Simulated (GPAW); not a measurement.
# O K ELNES/XANES of FeHO2 (P2_1) from DFT, part 3 of 4

Aim: the near-edge shape at the O K edge of FeHO2 (P2_1), and what the core hole does to it.

GPAW 26.7.0; X-ray absorption from dipole matrix elements to empty bands, plane-wave PAW LDA+U.

So far. Step 4 (Spectrum without a core hole, O atom 5): Main maxima below 24 eV (height): 0.7 eV (1.39), 1.9 eV (1.93) and 11.6 eV (2.01). 

**6. Spectrum with FCH, O atom 3**

The holes are 5.0 Å apart. In GPAW the data set carries the hole's charge, so charge=0 means a charged cell and charge=-1 a neutral one. The excited electron is left out and a uniform background balances the charge. After the field has converged, empty bands are computed with the density fixed and the dipole matrix elements are summed.

Contents of xas.py:

```python
import numpy as np
from ase import Atoms
from ase.parallel import parprint, paropen
from gpaw import GPAW, PW, FermiDirac, Mixer, MixerDif, setup_paths
from gpaw.test import gen
setup_paths.insert(0, '.')
gen('O', name='fch1s', xcname='LDA', corehole=(1, 0, 1), write_xml=True)
from gpaw.mpi import world
world.barrier()

atoms = Atoms('Fe4O8H4',
    cell=[[-3.05396815, 3.93189052, 0],
     [-3.05396815, -3.93189052, 0],
     [1.52762183, 0, 6.15132029]],
    scaled_positions=[[0.78729342, 0.53478827, 0.14513776],
     [0.28729342, 0.03478828, 0.14513776],
     [0.71521172, 0.96270658, 0.85486224],
     [0.21521173, 0.46270658, 0.85486224],
     [0.09086079, 0.83877319, 0.35895852],
     [0.59086079, 0.33877319, 0.35895852],
     [0.41122681, 0.65913921, 0.64104148],
     [0.91122681, 0.15913921, 0.64104148],
     [0.47909626, 0.22867987, 0.91600252],
     [0.97909625, 0.72867987, 0.91600252],
     [0.02132014, 0.27090375, 0.08399748],
     [0.52132013, 0.77090375, 0.08399748],
     [0.02128632, 0.96193246, 0.46552157],
     [0.52128633, 0.46193247, 0.46552157],
     [0.28806753, 0.72871368, 0.53447843],
     [0.78806754, 0.22871368, 0.53447843]],
    magmoms=[4.0, 4.0, -4.0, -4.0, 0.0, 0.0, 0.0, 0.0, 0.0, 0.0, 0.0, 0.0, 0.0, 0.0, 0.0, 0.0],
    pbc=True)
atoms.calc = calc = GPAW(legacy_gpaw=True, mode=PW(500, force_complex_dtype=True), xc='LDA', setups={'Fe': ':d,4', 4: 'fch1s'},
    kpts={'size': (3, 3, 2), 'gamma': True}, occupations=FermiDirac(0.02),
    charge=0, mixer=MixerDif(0.05, 8, 50), maxiter=150,
    convergence={'density': 0.0001, 'eigenstates': 1e-6}, txt='scf.txt')
energy = atoms.get_potential_energy() + calc.get_reference_energy()
ef = calc.get_fermi_level()
out = dict(energy=energy, fermi=ef, forces=atoms.get_forces().tolist(), magmoms=atoms.get_magnetic_moments().tolist())
parprint(f'all-electron energy {energy:.4f} eV, Fermi level {ef:.4f} eV')
ev = np.array([[calc.get_eigenvalues(k, s) for k in range(len(calc.get_ibz_k_points()))] for s in range(calc.get_number_of_spins())])
out['homo'], out['lumo'], out['counts'] = ev[ev < ef].max(), ev[ev > ef].min(), sorted(set((ev < ef).sum((0, 2)).tolist()))
out['filled'] = (ev[:, 0] < ef).sum(1).tolist()

from ase.units import Ha
from gpaw.xas import dipole_matrix_elements
nb = int(calc.get_number_of_electrons() / 2) + 111
top, nb = nb, nb + 8 + nb // 12
nscf = calc.fixed_density(kpts={'size': (3, 3, 3), 'gamma': True}, nbands=nb,
    convergence={'bands': top, 'eigenstates': 5e-3}, maxiter=60, txt='nscf.txt')
cell = atoms.cell.array
ops = [cell.T @ U.T @ np.linalg.inv(cell.T) for U in nscf.wfs.kd.symmetry.op_scc]
filled = [42, 42]  # bands filled in the ground state, by spin
E = np.arange(-6, 34, 0.1)
fwhm = np.interp(E, [4, 25], [0.9, 3.5])
Y, X, zero, highest = 0, 0, 1e9, 1e9
for spin in range(nscf.get_number_of_spins()):
    wfs = nscf.wfs
    mine = wfs.bd.get_slice()  # this rank's bands
    A = dipole_matrix_elements(wfs.setups[4])
    eps = np.zeros((wfs.kd.nibzkpts, nb))
    d = np.zeros((3, A.shape[1], wfs.kd.nibzkpts, nb), complex)
    for kpt in wfs.kpt_u:
        if kpt.s == spin and 4 in kpt.P_ani:
            eps[kpt.k, mine] = kpt.eps_n * Ha
            d[:, :, kpt.k, mine] = (kpt.weight * wfs.nspins / 2) ** 0.5 * np.inner(A, kpt.P_ani[4])
    world.sum(eps)
    world.sum(d)
    T = np.einsum('amkn,bmkn->abkn', d, d.conj()).real
    T = sum(np.einsum('ai,ijkn,bj->abkn', R, T, R) for R in ops) / len(ops)
    empty = np.ones_like(eps, bool) & (np.arange(nb) >= filled[spin])
    zero, highest = min(zero, eps[empty].min()), min(highest, eps[:, top - 1].min())
    lines = [(eps, T, empty)] if spin == 0 else lines + [(eps, T, empty)]
for eps, T, empty in lines:
    f = np.einsum('aakn->akn', T).reshape(3, -1)
    x = eps.ravel() - zero
    w = np.interp(x, E, fwhm) / 2.35482
    g = np.exp(-0.5 * ((E[:, None] - x) / w) ** 2) / (w * (2 * np.pi) ** 0.5)
    Y = Y + (f * empty.ravel()) @ g.T
    X = X + (f * ~empty.ravel()) @ g.T
out.update(E=E.round(2).tolist(), xas=Y.tolist(), xes=X.tolist(), zero=zero, valid=highest - zero, nk=len(eps), nb=nb)
for i in range(0, len(E), 10):
    parprint(f'{E[i]:7.2f}', *(f'{v:10.3e}' for v in Y[:, i]))
import json
with paropen('out.json', 'w') as f:
    json.dump(out, f)
```

On the command line:

```
$ OMP_NUM_THREADS=1 mpirun -n 4 gpaw python xas.py
```

Numbers of over 12 decimals in the logs are rounded to 6 here.

What it wrote:

```text
Input parameters:
  convergence: {density: 0.0001,
                eigenstates: 1e-06}
  kpts: {gamma: True,
         size: (3, 3, 2)}
  maxiter: 150
  mixer: {backend: pulay,
          beta: 0.05,
          method: difference,
          nmaxold: 8,
          weight: 50}
  mode: {ecut: 500.0,
         force_complex_dtype: True,
         name: pw}
  occupations: {fixmagmom: False,
                name: fermi-dirac,
                width: 0.02}
  setups: {4: fch1s,
           Fe: :d,4}

Initialize ...

[... PAW data sets ...]

Reference energy: -153952.871137  # eV

Spin-polarized calculation.
Initial magnetic moment: 0.000000

[... convergence settings ...]
Symmetries present (total): 1
  [... symmetry matrices ...]

18 k-points: 3 x 3 x 2 Monkhorst-Pack grid + [0.000000,0.000000,1/4]
10 k-points in the irreducible part of the Brillouin zone
       k-points in crystal coordinates                weights
   0:     0.00000000    0.00000000    0.00000000          1/18
   1:     0.00000000    0.00000000    0.50000000          1/18
   2:     0.00000000    0.33333333    0.00000000          2/18
   3:     0.00000000    0.33333333    0.50000000          2/18
   4:     0.33333333   -0.33333333    0.00000000          2/18
   5:     0.33333333   -0.33333333    0.50000000          2/18
   6:     0.33333333    0.00000000    0.00000000          2/18
   7:     0.33333333    0.00000000    0.50000000          2/18
   8:     0.33333333    0.33333333    0.00000000          2/18
   9:     0.33333333    0.33333333    0.50000000          2/18

Wave functions: Plane wave expansion
  Cutoff energy: 500.000 eV
  Number of coefficients (min, max): 3716, 3764
  Pulay-stress correction: 0.000000 eV/Ang^3 (de/decut=0.000000)
  Using FFTW library
  Wavefunction extrapolation:
    Improved wavefunction reuse through dual PAW basis

Occupation numbers: Fermi-Dirac:
  width: 0.0200  # eV

Eigensolver
   Davidson(niter=2)

Densities:
  Coarse grid: 27*27*35 grid
  Fine grid: 54*54*70 grid
  Total Charge: 1.000000

Density mixing:
  Method: difference
  Backend: pulay
  Linear mixing parameter: 0.05
  old densities: 8
  Width of damping distribution: 1.1
  Damping of long wavelength oscillations: 50

[... Hamiltonian set-up ...]
Number of atoms: 16
Number of atomic orbitals: 72
Number of bands in calculation: 55
Number of valence electrons: 84
Bands to converge: occupied

... initialized

Initializing position-dependent things.

Density initialized from atomic densities
Creating initial wave functions:
  55 bands from LCAO basis set

          O       O
               O
         Fe    HFe
             O
             HO
            H
          FH      Fe
         O O    O

Atomic positions and initial magnetic moments

Positions:
   0 Fe    -3.815880    0.992823    0.892789    ( 0.0000,  0.0000,  4.0000)
   1 Fe    -0.761912    0.992823    0.892789    ( 0.0000,  0.0000,  4.0000)
   2 Fe    -3.818403   -0.973123    5.258531    ( 0.0000,  0.0000, -4.0000)
   3 Fe    -0.764435   -0.973123    5.258531    ( 0.0000,  0.0000, -4.0000)
   4 O     -2.290720   -2.940710    2.208069    ( 0.0000,  0.0000,  0.0000)
   5 O     -2.290720    0.991181    2.208069    ( 0.0000,  0.0000,  0.0000)
   6 O     -2.289595   -0.974764    3.943251    ( 0.0000,  0.0000,  0.0000)
[...]
13 H     -2.291578    0.233373    2.863572    ( 0.0000,  0.0000,  0.0000)
  14 H     -2.288737   -1.732572    3.287748    ( 0.0000,  0.0000,  0.0000)
  15 H     -2.288737    2.199318    3.287748    ( 0.0000,  0.0000,  0.0000)

Unit cell:
           periodic     x           y           z      points  spacing
  1. axis:    yes   -3.053968    3.931891    0.000000    27     0.1753
  2. axis:    yes   -3.053968   -3.931891    0.000000    27     0.1753
  3. axis:    yes    1.527622    0.000000    6.151320    35     0.1758

  Lengths:   4.978603   4.978603   6.338168
[...]
iter:  23  -142.096057c  -5.87  -3.98    +0.0000
iter:  24  -142.096057c  -6.26c -4.35c   +0.0000

Converged after 24 iterations.

Dipole moment: (-0.521109, -2.241089, -0.083751) |e|*Ang

Total magnetic moment: (0.000000, 0.000000, 0.000000)
Local magnetic moments:
   0 Fe ( 0.000000,  0.000000,  4.191410)
   1 Fe ( 0.000000,  0.000000,  4.191261)
   2 Fe ( 0.000000,  0.000000, -4.218336)
   3 Fe ( 0.000000,  0.000000, -4.218252)
   4 O  ( 0.000000,  0.000000, -0.097152)
   5 O  ( 0.000000,  0.000000,  0.119483)
   6 O  ( 0.000000,  0.000000, -0.108372)
   7 O  ( 0.000000,  0.000000, -0.096771)
   8 O  ( 0.000000,  0.000000,  0.035085)
   9 O  ( 0.000000,  0.000000,  0.015315)
  10 O  ( 0.000000,  0.000000,  0.027251)
  11 O  ( 0.000000,  0.000000,  0.027258)
  12 H  ( 0.000000,  0.000000,  0.012604)
  13 H  ( 0.000000,  0.000000,  0.003344)
  14 H  ( 0.000000,  0.000000, -0.003133)
  15 H  ( 0.000000,  0.000000, -0.002956)

Energy contributions relative to reference atoms: (reference = -153952.871137)

Kinetic:        +80.832358
Potential:      -95.041479
External:        +0.000000
XC:            -128.294010
Entropy (-ST):   -0.000000
Local:           +0.407073
SIC:             +0.000000
--------------------------
Free energy:   -142.096057
Extrapolated:  -142.096057

Spin contamination: 10.550262 electrons
Showing only first 2 kpts
                      Up                     Down
 Kpt  Band  Eigenvalues  Occupancy  Eigenvalues  Occupancy
  0    40      3.48996    1.00000      3.74043    1.00000
  0    41      4.07040    1.00000      4.19702    1.00000
  0    42      5.69996    0.00000      5.28700    0.00000
  0    43      5.90749    0.00000      5.49901    0.00000

  1    40      3.46083    1.00000      3.73106    1.00000
  1    41      4.06992    1.00000      4.19571    1.00000
  1    42      5.69802    0.00000      5.25838    0.00000
  1    43      5.90739    0.00000      5.49885    0.00000

Fermi level: 4.69994

Gap: 1.033 eV
Transition (v -> c):
  (s=1, k=0, n=41, [0.00, 0.00, 0.00]) -> (s=1, k=5, n=42, [0.33, -0.33, 0.50])
Direct/indirect transitions are different
Direct gap: 1.063 eV
Transition at: (s=1, k=1, n=41, [0.00, 0.00, 0.50])

Forces in eV/Ang:
  0 Fe    2.15236    0.04243   -1.88287
  1 Fe   -2.18354    0.05270   -1.89171
  2 Fe    0.09327   -0.14100   -0.07013
  3 Fe   -0.06404    0.09967   -0.04717
  4 O     0.00707    0.46185    0.39680
  5 O     0.00615    0.74216   -0.63003
  6 O    -0.00416   -0.21181   -0.31139
[...]
13 H     0.00539   -0.71288    0.64279
 14 H    -0.00476    0.87743    0.83190
 15 H    -0.00053   -0.80670   -0.56837
Scalar-relativistic atomic LDA calculation for O (Oxygen, Z=8)
Core hole in 1s state (1s occupation: 1.0)
300 radial gridpoints.
|------------------------------------------------|
|------------------------------------------------|
[... the atom generator's iteration count ...]

Energy contributions:
-------------------------
Kinetic:      +54.046737
XC:            -5.876031
Potential:   -102.458324
-------------------------
Total:        -54.287618

state      eigenvalue         ekin         rmax
-----------------------------------------------
1s^1.0 :   -21.731873    30.611423        0.127
2s^2.0 :    -1.594915     4.066245        0.801
2p^4.0 :    -1.067100     3.825706        0.682
-----------------------------------------------
(units: Bohr and Hartree)

Generating PAW setup
Kinetic energy of the core from tauc = 30.636371
Cutoffs:
rc(s)=1.300
rc(p)=1.130
rc(d)=1.170
rc(vbar)=1.300
rc(comp)=1.260
rc(nct)=1.300

Kinetic energy of the core states: 30.611423
Charge: 1.0
Core electrons: 1.0
Valence electrons: 6.0
Pseudo-core charge: 0.000198
Shape function alpha=6.299
Pseudo-electron charge 5.280306
state    eigenvalue         norm
--------------------------------
2s(2) :    -1.594915     1.065643
*s    :    -0.594915
2p(4) :    -1.067100     0.787205
*p    :    -0.067100
*d    :     0.000000
--------------------------------

Diagonalizing with gridspacing h=0.050

state   all-electron     PAW
-------------------------------
2s:      -1.594915    -1.596334
2p:      -1.067100    -1.073375
*d:                   -0.060686
*f:                   -0.013559
-------------------------------
all-electron energy -154094.9672 eV, Fermi level 4.6999 eV
  -6.00  4.069e-63  3.180e-60  1.171e-59
  -5.00  2.111e-46  7.363e-44  2.742e-43
  -4.00  1.941e-32  1.873e-30  6.884e-30
  -3.00  2.609e-21  5.641e-20  1.864e-19
  -2.00  4.414e-13  2.455e-12  5.603e-12
  -1.00  8.958e-08  2.054e-07  2.240e-07
  -0.00  2.613e-05  3.978e-05  2.683e-05
[...]
31.00  1.736e-04  1.641e-04  1.292e-04
  32.00  1.615e-04  1.760e-04  1.341e-04
  33.00  1.377e-04  1.675e-04  1.358e-04
```

Wall time 2.2 min (4 MPI ranks of Intel Xeon Platinum 8375C at 2.90GHz (Ice Lake), shared host); peak memory 0.5 GiB.

The O K spectrum, O atom 3, full core hole (charged cell) (energy from the lowest empty level; intensity scaled to a mean of 1 over the first 20 eV; polarised curves are means over the symmetry-equivalent atoms):

| E (eV) | isotropic | ε ∥ x | ε ∥ y | ε ∥ z |
| --- | --- | --- | --- | --- |
| -2.0 | 0.00 | 0.00 | 0.00 | 0.00 |
| -1.0 | 0.00 | 0.00 | 0.00 | 0.00 |
| 0.0 | 0.24 | 0.20 | 0.31 | 0.21 |
| 1.0 | 0.64 | 0.92 | 0.27 | 0.73 |
| 2.0 | 0.34 | 0.58 | 0.14 | 0.29 |
| 3.0 | 0.05 | 0.04 | 0.05 | 0.06 |
| 4.0 | 0.27 | 0.26 | 0.32 | 0.23 |
| 5.0 | 0.49 | 0.40 | 0.52 | 0.57 |
| 6.0 | 1.73 | 1.82 | 2.01 | 1.38 |
| 7.0 | 2.17 | 2.16 | 2.24 | 2.11 |
| 8.0 | 2.61 | 2.11 | 3.28 | 2.44 |
| 9.0 | 2.80 | 1.80 | 2.78 | 3.82 |
| 10.0 | 2.35 | 1.42 | 2.61 | 3.01 |
| 11.0 | 1.46 | 0.91 | 1.71 | 1.77 |
| 12.0 | 1.00 | 0.69 | 1.02 | 1.29 |
| 13.0 | 0.70 | 0.53 | 0.73 | 0.85 |
| 14.0 | 0.57 | 0.46 | 0.66 | 0.59 |
| 15.0 | 0.53 | 0.60 | 0.53 | 0.45 |
| 16.0 | 0.50 | 0.82 | 0.33 | 0.35 |
| 17.0 | 0.45 | 0.80 | 0.25 | 0.31 |
| 18.0 | 0.41 | 0.57 | 0.29 | 0.35 |
| 19.0 | 0.41 | 0.38 | 0.43 | 0.42 |
| 20.0 | 0.47 | 0.36 | 0.61 | 0.45 |
| 21.0 | 0.55 | 0.48 | 0.67 | 0.49 |
| 22.0 | 0.59 | 0.64 | 0.60 | 0.54 |
| 23.0 | 0.61 | 0.75 | 0.55 | 0.55 |
| 24.0 | 0.62 | 0.78 | 0.55 | 0.54 |
| 25.0 | 0.62 | 0.77 | 0.56 | 0.52 |
| 26.0 | 0.61 | 0.77 | 0.54 | 0.51 |
| 27.0 | 0.63 | 0.83 | 0.55 | 0.53 |
| 28.0 | 0.73 | 0.97 | 0.63 | 0.60 |
| 29.0 | 0.89 | 1.14 | 0.81 | 0.73 |
| 30.0 | 1.07 | 1.29 | 1.05 | 0.88 |
| 31.0 | 1.19 | 1.33 | 1.26 | 0.99 |
| 32.0 | 1.21 | 1.24 | 1.35 | 1.03 |

Main maxima below 24 eV (height): 1.3 eV (0.76) and 9.1 eV (2.80). 

The hole costs E(hole) − E(ground) = 520.54 eV, and the lowest empty level of the hole cell on the spectrum's mesh lies at 5.23 eV, which puts the zero at 525.78 eV.

**7. Spectrum with FCH, O atom 5**

The holes are 5.0 Å apart. The excited electron is left out and a uniform background balances the charge. After the field has converged, empty bands are computed with the density fixed and the dipole matrix elements are summed.

xas.py, as its differences from that of step 6:

```diff
@@ -32,3 +32,3 @@
     pbc=True)
-atoms.calc = calc = GPAW(legacy_gpaw=True, mode=PW(500, force_complex_dtype=True), xc='LDA', setups={'Fe': ':d,4', 4: 'fch1s'},
+atoms.calc = calc = GPAW(legacy_gpaw=True, mode=PW(500, force_complex_dtype=True), xc='LDA', setups={'Fe': ':d,4', 8: 'fch1s'},
     kpts={'size': (3, 3, 2), 'gamma': True}, occupations=FermiDirac(0.02),
@@ -59,3 +59,3 @@
     mine = wfs.bd.get_slice()  # this rank's bands
-    A = dipole_matrix_elements(wfs.setups[4])
+    A = dipole_matrix_elements(wfs.setups[8])
     eps = np.zeros((wfs.kd.nibzkpts, nb))
@@ -63,5 +63,5 @@
     for kpt in wfs.kpt_u:
-        if kpt.s == spin and 4 in kpt.P_ani:
+        if kpt.s == spin and 8 in kpt.P_ani:
             eps[kpt.k, mine] = kpt.eps_n * Ha
-            d[:, :, kpt.k, mine] = (kpt.weight * wfs.nspins / 2) ** 0.5 * np.inner(A, kpt.P_ani[4])
+            d[:, :, kpt.k, mine] = (kpt.weight * wfs.nspins / 2) ** 0.5 * np.inner(A, kpt.P_ani[8])
     world.sum(eps)
```

What it wrote:

```text
Input parameters:
  convergence: {density: 0.0001,
                eigenstates: 1e-06}
  kpts: {gamma: True,
         size: (3, 3, 2)}
  maxiter: 150
  mixer: {backend: pulay,
          beta: 0.05,
          method: difference,
          nmaxold: 8,
          weight: 50}
  mode: {ecut: 500.0,
         force_complex_dtype: True,
         name: pw}
  occupations: {fixmagmom: False,
                name: fermi-dirac,
[...]
2s:      -1.594915    -1.596334
2p:      -1.067100    -1.073375
*d:                   -0.060686
*f:                   -0.013559
-------------------------------
all-electron energy -154095.9116 eV, Fermi level 4.3108 eV
  -6.00  6.420e-63  3.740e-60  1.060e-59
  -5.00  4.449e-46  9.141e-44  2.675e-43
  -4.00  4.969e-32  2.512e-30  7.458e-30
  -3.00  7.059e-21  8.240e-20  2.345e-19
[...]
32.00  1.455e-04  1.565e-04  1.186e-04
  33.00  1.337e-04  1.456e-04  1.302e-04
[key lines of the parts left out:]
Converged after 32 iterations.
Dipole moment: (-0.170552, -1.643144, 0.029765) |e|*Ang
Free energy:   -143.040493
Fermi level: 4.31077
```

The job ended after 2.5 min (4 MPI ranks; peak memory 0.51 GiB).

The O K spectrum, O atom 5, full core hole (charged cell) (energy from the lowest empty level; intensity scaled to a mean of 1 over the first 20 eV; polarised curves are means over the symmetry-equivalent atoms):

| E (eV) | isotropic | ε ∥ x | ε ∥ y | ε ∥ z |
| --- | --- | --- | --- | --- |
| -2.0 | 0.00 | 0.00 | 0.00 | 0.00 |
| -1.4 | 0.00 | 0.00 | 0.00 | 0.00 |
| -0.8 | 0.01 | 0.01 | 0.01 | 0.02 |
| -0.2 | 0.29 | 0.30 | 0.20 | 0.36 |
| 0.4 | 0.98 | 1.24 | 0.57 | 1.13 |
| 1.0 | 1.14 | 1.19 | 0.88 | 1.35 |
| 1.6 | 1.46 | 1.28 | 1.84 | 1.25 |
| 2.2 | 0.80 | 0.55 | 1.43 | 0.41 |
| 2.8 | 0.11 | 0.09 | 0.19 | 0.05 |
| 3.4 | 0.03 | 0.02 | 0.02 | 0.05 |
| 4.0 | 0.12 | 0.12 | 0.13 | 0.11 |
| 4.6 | 0.25 | 0.20 | 0.34 | 0.21 |
| 5.2 | 0.38 | 0.27 | 0.38 | 0.48 |
| 5.8 | 0.56 | 0.48 | 0.43 | 0.79 |
| 6.4 | 1.01 | 0.86 | 0.98 | 1.18 |
| 7.0 | 1.51 | 1.47 | 1.48 | 1.60 |
| 7.6 | 1.82 | 1.76 | 1.89 | 1.79 |
| 8.2 | 2.00 | 1.76 | 2.42 | 1.82 |
| 8.8 | 2.27 | 2.20 | 2.69 | 1.93 |
| 9.4 | 2.43 | 2.69 | 2.70 | 1.91 |
| 10.0 | 2.34 | 2.57 | 2.74 | 1.70 |
| 10.6 | 2.01 | 2.04 | 2.45 | 1.54 |
| 11.2 | 1.67 | 1.61 | 1.91 | 1.49 |
| 11.8 | 1.43 | 1.41 | 1.47 | 1.41 |
| 12.4 | 1.22 | 1.23 | 1.19 | 1.22 |
| 13.0 | 0.99 | 0.96 | 1.02 | 0.98 |
| 13.6 | 0.80 | 0.69 | 0.93 | 0.79 |
| 14.2 | 0.70 | 0.54 | 0.88 | 0.68 |
| 14.8 | 0.66 | 0.52 | 0.81 | 0.65 |
| 15.4 | 0.65 | 0.57 | 0.73 | 0.66 |
| 16.0 | 0.64 | 0.61 | 0.65 | 0.65 |
| 16.6 | 0.60 | 0.61 | 0.58 | 0.61 |
| 17.2 | 0.55 | 0.55 | 0.54 | 0.54 |
| 17.8 | 0.50 | 0.47 | 0.54 | 0.50 |
| 18.4 | 0.49 | 0.37 | 0.57 | 0.51 |
| 19.0 | 0.49 | 0.31 | 0.58 | 0.57 |
| 19.6 | 0.50 | 0.30 | 0.55 | 0.64 |
| 20.2 | 0.51 | 0.33 | 0.51 | 0.69 |
| 20.8 | 0.52 | 0.39 | 0.45 | 0.72 |
| 21.4 | 0.52 | 0.45 | 0.40 | 0.71 |
| 22.0 | 0.50 | 0.48 | 0.35 | 0.67 |
| 22.6 | 0.48 | 0.49 | 0.33 | 0.62 |
| 23.2 | 0.47 | 0.49 | 0.32 | 0.58 |
| 23.8 | 0.48 | 0.51 | 0.35 | 0.57 |
| 24.4 | 0.51 | 0.56 | 0.39 | 0.59 |
| 25.0 | 0.57 | 0.62 | 0.44 | 0.63 |
| 25.6 | 0.62 | 0.69 | 0.49 | 0.68 |
| 26.2 | 0.67 | 0.75 | 0.54 | 0.73 |
| 26.8 | 0.72 | 0.82 | 0.58 | 0.77 |
| 27.4 | 0.78 | 0.90 | 0.64 | 0.80 |
| 28.0 | 0.85 | 1.02 | 0.72 | 0.81 |
| 28.6 | 0.93 | 1.16 | 0.82 | 0.80 |
| 29.2 | 1.01 | 1.30 | 0.93 | 0.79 |
| 29.8 | 1.07 | 1.39 | 1.04 | 0.79 |
| 30.4 | 1.12 | 1.40 | 1.14 | 0.81 |
| 31.0 | 1.13 | 1.33 | 1.21 | 0.85 |
| 31.6 | 1.12 | 1.22 | 1.25 | 0.90 |

Main maxima below 24 eV (height): 1.5 eV (1.47) and 9.5 eV (2.44). 

The hole costs E(hole) − E(ground) = 519.60 eV, and the lowest empty level of the hole cell on the spectrum's mesh lies at 5.12 eV, which puts the zero at 524.72 eV.

(Continued in part 4 of 4.)

[Banner, clock and machine lines of the logs are left out without a mark of their own.]

[Logs are printed without paths, hosts, clocks, repeated set-up lines and the standing remarks that a program may print on its own settings, such as how far it seeks lower states.]

[Hosts, paths, dates, database ids (printed as entryN), source tags and the programs' standing remarks are cut or masked in the printed files.]

[Lists of maxima count a maximum above −3 eV only where it reaches 4 % of the highest in the window and stands out from its surroundings by 2 % of it (1.5 % where it reaches 55 %); shoulders and weaker maxima are passed over, and of the rest the first, up to two pre-edge ones and the few strongest are named.]
